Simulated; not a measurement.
# What other settings do to the phonons of YbSb (Fm-3m), part 2 of 2

Which inputs matter for the phonons of YbSb (Fm-3m), and which break the run?

DFT PBEsol, scalar-relativistic, plane waves, PAW.

So far, highest frequency on the path or at a solved wavevector (cm⁻¹): step 3 (phonons on a q mesh) 142.

### Step 4. Test: finite displacements in a 5×5×5 supercell

The change under test: finite displacements in a 5×5×5 supercell. Against the base run the input also has a cap on SCF iterations.

Input file input.yaml:

```yaml
crystal:
  lattice:
    - [0.0, 3.0522995961, 3.0522995961]
    - [3.0522995961, 0.0, 3.0522995961]
    - [3.0522995961, 3.0522995961, 0.0]
  atoms:
    - { symbol: Yb, position: [0.0, 0.0, 0.0] }
    - { symbol: Sb, position: [0.5, 0.5, 0.5] }
kpoints:
  mp_grid: { grid: [12, 12, 12] }
hamiltonian:
  xc: pbesol
scf:
  occupations: { method: methfessel_paxton, width: 0.2 }
  max_iter: 60
output:
  eigenvalues: true
phonons:
  method: fd
  supercell: [5, 5, 5]
  temperatures: { t_max: 1000, t_step: 50 }
  qpath:
    path:
      - [[0.0, 0.0, 0.0], [0.5, 0.0, 0.5], [0.625, 0.25, 0.625]]
      - [[0.375, 0.375, 0.75], [0.0, 0.0, 0.0], [0.5, 0.5, 0.5], [0.5, 0.25, 0.75], [0.5, 0.0, 0.5]]
    npoints: 10
```

On the command line:

```sh
$ dft run input.yaml --threads 4 --pin off --max-ram 14336MiB --backend cpu --events-out ev --progress --plain --runs-dir out
```

Numbers of over 12 decimals in the logs are rounded to 6 here.

The log of the run:

```text
Error: 3 input errors — fix all and re-run
  1. invalid value for `phonons.supercell`: axis 0: the count 5 must divide kpoints.mp_grid.grid dimension 12 — the displaced supercells solve the k-mesh folded onto them, whose points must be the deck's own; the next dimension that the batch's repeats divide is 15
  2. invalid value for `phonons.supercell`: axis 1: the count 5 must divide kpoints.mp_grid.grid dimension 12 — the displaced supercells solve the k-mesh folded onto them, whose points must be the deck's own; the next dimension that the batch's repeats divide is 15
  3. invalid value for `phonons.supercell`: axis 2: the count 5 must divide kpoints.mp_grid.grid dimension 12 — the displaced supercells solve the k-mesh folded onto them, whose points must be the deck's own; the next dimension that the batch's repeats divide is 15
```

The job ended after 0.03 s (4 threads of Intel Xeon Platinum 8488C (Sapphire Rapids), shared host; peak memory 0.04 GiB).

The program refused the input before any cycle.

The program's message: “Error: 3 input errors — fix all and re-run
  1. invalid value for `phonons.supercell`: axis 0: the count 5 must divide kpoints.mp_grid.grid dimension 12 — the displaced supercells solve the k-mesh fol …”

The fault put into the input: a supercell that doesn't divide the k mesh.

### Step 5. Test: a typed displacement of 0.0005 Å

The change under test: a typed displacement of 0.0005 Å. A short step drowns in force noise and a long one picks up anharmonic terms. Against the base run the input also has finite displacements, to which this key belongs, in place of linear response, in a 2×2×2 supercell.

input.yaml: that of step 4 with these lines changed.

```diff
@@ -14,3 +14,2 @@
   occupations: { method: methfessel_paxton, width: 0.2 }
-  max_iter: 60
 output:
@@ -19,3 +18,3 @@
   method: fd
-  supercell: [5, 5, 5]
+  supercell: [2, 2, 2]
   temperatures: { t_max: 1000, t_step: 50 }
@@ -26 +25,2 @@
     npoints: 10
+  amplitude: 0.0005
```

The log of the run:

```text
[...]
Crystal: 16 atoms, lattice volume = 454.990 Å³
Basis set: ecut = 420 eV, 8873 PW (Γ), exchange–correlation on 120×120×120 points (8 copies of the dense FFT grid, shifted against one another)
Bands: 180, of which v1, the nominal top of the filled ones, is band 156 counted from 1 (155 counted from 0)
Symmetry: 384 space group operations
k-points: 16 of 216
[...]
SCF iter   1: F=—  HF=-160690.264256 eV  |F-HF|=—  |Δ(HF+E_count)|=         —  Δρ=9.33e-9  dr2=4.47e-13  ethr=1.00e-12  ⟨swp⟩=3.0  Hψ=7392  notcnv=0
[...]
SCF iter   2: F=-160690.264256 eV  HF=-160690.264256 eV  |F-HF|=0.00e0  |Δ(HF+E_count)|=  5.82e-11  S|Δr|=    0.00e0  Δρ=7.18e-9  dr2=3.33e-13  ethr=1.00e-12  ⟨swp⟩=4.8  Hψ=10624  notcnv=0
SCF 1 converged in 2 iterations: F = -160690.264256 eV  dr2 = 3.33e-13
[...]
Symmetry: 8 space group operations
k-points: 30 of 216 (time reversal used)
iter 1 solved again at ethr=2.08e-10 eV; its pass at ethr=3.10e-3 eV (dr2=6.50e-7 eV) is discarded
[...]
SCF iter  14: F=-160690.264255 eV  HF=-160690.264255 eV  |F-HF|=2.91e-11  |Δ(HF+E_count)|=  2.91e-11  S|Δr|=    0.00e0  Δρ=4.68e-9  dr2=1.20e-13  ethr=1.00e-12  ⟨swp⟩=5.0  Hψ=23669  notcnv=0
SCF 2 converged in 14 iterations: F = -160690.264255 eV  dr2 = 1.20e-13
[...]
SCF iter  19: F=-160690.264255 eV  HF=-160690.264255 eV  |F-HF|=5.82e-11  |Δ(HF+E_count)|=  2.91e-11  S|Δr|=    0.00e0  Δρ=3.41e-9  dr2=3.72e-14  ethr=1.00e-12  ⟨swp⟩=4.6  Hψ=19657  notcnv=0
SCF 3 converged in 19 iterations: F = -160690.264255 eV  dr2 = 3.72e-14
[...]
SCF converged after 2 iterations
[...]
Free energy (F): -160690.264256 eV
[...]
Internal energy: -160691.086647 eV  (E = F + TS)
E sigma→0 (E₀):  -160690.469853 eV
Entropy (-TS):   0.822391 eV (51.399 meV/atom)
Fermi energy:    11.111367 eV
[...]
--- Band table (eV; the first three rows and the last of 16) ---
  k-point 0: bands = [... 152 lower, 11.4463, 11.4463, 11.4463, 11.4463, 11.4463, 11.8018, 11.8018, 11.8018, ... 20 higher]
  k-point 1: bands = [... 152 lower, 11.0986, 11.0986, 11.3888, 11.3888, 11.3888, 12.0647, 12.2506, 12.2506, ... 20 higher]
  k-point 2: bands = [... 152 lower, 10.9979, 10.9979, 11.2188, 11.2494, 11.2494, 11.2494, 11.8000, 11.8000, ... 20 higher]
  k-point 15: bands = [... 152 lower, 10.9902, 10.9902, 11.0467, 11.0467, 11.2521, 11.2521, 11.3525, 11.3525, ... 20 higher]
--- Phonons: 2 displaced members + reference (amplitude 0.0005 Å, Σ member SCF iterations 33) ---
  symmetry images taken by strict's conditions (phonons.symmetry_images: auto; settled by no image being taken that strict refuses)
  ASR residual: 7.049e-5 → 0.000e0 eV/Å²; symmetrization residual: 1.042e-4 eV/Å²
  largest component of a force at the reference: 3.3e-28 eV/Å
  ASR residual per site (eV/Å²): 7.05e-5 6.47e-5
  Γ frequencies (cm⁻¹): 0.00 0.00 0.00 139.92 139.92 139.92
[...]
```

Run time: 2.5 min. Hardware: 4 threads; peak memory 3.3 GiB; 9.8 min of CPU time.

Numbers from this step:

* atoms in the supercell: 16
* sum-rule residual before enforcement: 7.05e-5 eV/Å²
* mean frequency: 93.5 cm⁻¹
* Debye temperature (second moment): 187 K
* logarithmic mean frequency: 84.1 cm⁻¹
* zero-point energy per atom: 17.39 meV
* heat capacity at 300 K: 24.46 J/(mol atoms K)
* vibrational entropy at 300 K: 47.84 J/(mol atoms K)

Patterns of degenerate modes are one choice out of their space. The modes at Γ (shares of kinetic energy by element, %):

| mode | frequency (cm⁻¹) | symmetry | Yb % | Sb % |
| --- | --- | --- | --- | --- |
| 1 | 0.0 | acoustic | 59 | 41 |
| 2 | 0.0 | acoustic | 59 | 41 |
| 3 | 0.0 | acoustic | 59 | 41 |
| 4 | 139.9 | T1u | 41 | 59 |
| 5 | 139.9 | T1u | 41 | 59 |
| 6 | 139.9 | T1u | 41 | 59 |

With finite displacements and a typed displacement of 0.0005 Å in place of linear response, the modes at Γ move by less than 0.1 cm⁻¹.

### Step 6. What came out

- highest optical mode at the zone centre (no LO-TO term), base: 140 cm⁻¹
- lowest optical zone-centre mode, base: 140 cm⁻¹
- highest optical mode at the zone centre (no LO-TO term), a typed displacement of 0.0005 Å: 140 cm⁻¹
- lowest optical zone-centre mode, a typed displacement of 0.0005 Å: 140 cm⁻¹

What this shows: With finite displacements in a 5×5×5 supercell the run was refused at the start: a supercell that doesn't divide the k mesh. With finite displacements and a typed displacement of 0.0005 Å in place of linear response, the modes at Γ move by less than 0.1 cm⁻¹. With no gap, or one that is small against the smearing, the frequencies hang on the k mesh and the smearing, most of all near Kohn anomalies. The phonon runs are without spin polarisation, although the cell has an odd electron count. The 4f shell is treated without a U, so valence and screening may be off. Spin-orbit coupling is left out, which can matter for the heavy elements here. A phonon run warned that its eigensolver left some bands unconverged in a pass. These are harmonic frequencies at zero temperature: anharmonic shifts, linewidths and thermal expansion are left out.

[Logs are printed without paths, hosts, clocks, repeated set-up lines and the standing remarks that a program may print on its own settings, such as how far it seeks lower states.]

[Hosts, paths, dates, database ids (printed as entryN), source tags and the programs' standing remarks are cut or masked in the printed files.]
